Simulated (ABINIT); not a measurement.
Computed results, one entry a study.

```json
{"subject": "Barium (Im-3m): phonons and their coupling to the electrons", "lattice_ang": [[-2.514, 2.514, 2.514], [2.514, -2.514, 2.514], [2.514, 2.514, -2.514]], "atoms": [["Ba", 0.0, 0.0, 0.0]], "method": "DFT PBE, scalar-relativistic, plane waves, PseudoDojo norm-conserving pseudopotentials", "program": "ABINIT 10.8.3", "settings_of_one_run": "cutoff 21.5 Ha, 8×8×8 k-mesh, nonlocal form Legendre, Gaussian occupations, smearing width 0.01 Ha, tolvrs 1.00e-10, 4×4×4 q-mesh", "notes": "The database entry behind the starting cell differs from later determinations by our own check (0.1 to 0.3 % short, probably kX units). The program’s warnings: ASR/=0 not allowed with q/=0 => ASR reset to 0 locally \n. These are harmonic frequencies at zero temperature: anharmonic shifts and linewidths and thermal expansion are left out. Spin-orbit coupling is left out, which can matter for the heavy elements here. In a metal the frequencies hang on the k mesh and the smearing, most of all near Kohn anomalies.", "results": {"space_group_after_relaxation": "Im-3m", "volume_per_atom": "63.6 Å³", "q_mesh": "4×4×4", "lowest_mode_on_the_q_mesh_acoustic_ones_at_the_zone_centre_apart": "16.8 cm⁻¹", "zero_point_energy_per_atom": "9.16 meV", "heat_capacity_at_300_k": "24.8 J/(mol atoms K)", "vibrational_entropy_at_300_k": "62.6 J/(mol atoms K)", "electron_phonon_coupling_constant": "0.292", "logarithmic_mean_frequency_weighted_by_the_coupling": "53.5 K", "density_of_states_at_the_fermi_level": "1.20 states/eV/cell", "imaginary_modes_on_the_q_mesh": "none"}}
```

Measured cost of this study's runs, whether or not they are used above (ABINIT, PBE, Ba, 1 atom), on shared hosts:

| run | k-mesh | cutoff | q-mesh | hardware | runs | wall time |
| --- | --- | --- | --- | --- | --- | --- |
| single point | 6×6×6 | 21.5 Ha | – | 4 MPI ranks of Arm Neoverse V2 | 1 | 3.2 s |
| relax cell and atoms | 8×8×8 | 28 Ha | – | 4 MPI ranks of Arm Neoverse V2 | 1 | 28 s |
| single point | 8×8×8 | 21.5 Ha | – | 4 MPI ranks of Arm Neoverse V2 | 1 | 6.2 s |
| zone-centre linear response | 8×8×8 | 21.5 Ha | – | 4 MPI ranks of Arm Neoverse V2 | 1 | 9.6 s |
| phonons by linear response | 8×8×8 | 21.5 Ha | 4×4×4 | 4 MPI ranks of Arm Neoverse V2 | 1 | 10 min |
| phonon dispersion | 8×8×8 | 21.5 Ha | 4×4×4 | 1 thread of Arm Neoverse V2 | 1 | 0.54 s |
| phonon density of states | 8×8×8 | 21.5 Ha | 4×4×4 | 1 thread of Arm Neoverse V2 | 1 | 0.54 s |
| non-self-consistent bands | 24×24×24 | 21.5 Ha | – | 4 MPI ranks of Arm Neoverse V2 | 1 | 36 s |
| electron-phonon coupling | 24×24×24 | 21.5 Ha | 4×4×4 | 4 MPI ranks of Arm Neoverse V2 | 3 | 81 s to 6.4 min each |

Each time is that of one step. Some steps read the files of earlier runs, which need not all be listed here.

[Host names and launcher messages were left out of these logs when they were recorded.]

[Logs are printed without paths, hosts, clocks, repeated set-up lines and the standing remarks that a program may print on its own settings, such as how far it seeks lower states.]

[Hosts, paths, dates, database ids (printed as entryN), source tags and the programs' standing remarks are cut or masked in the printed files.]
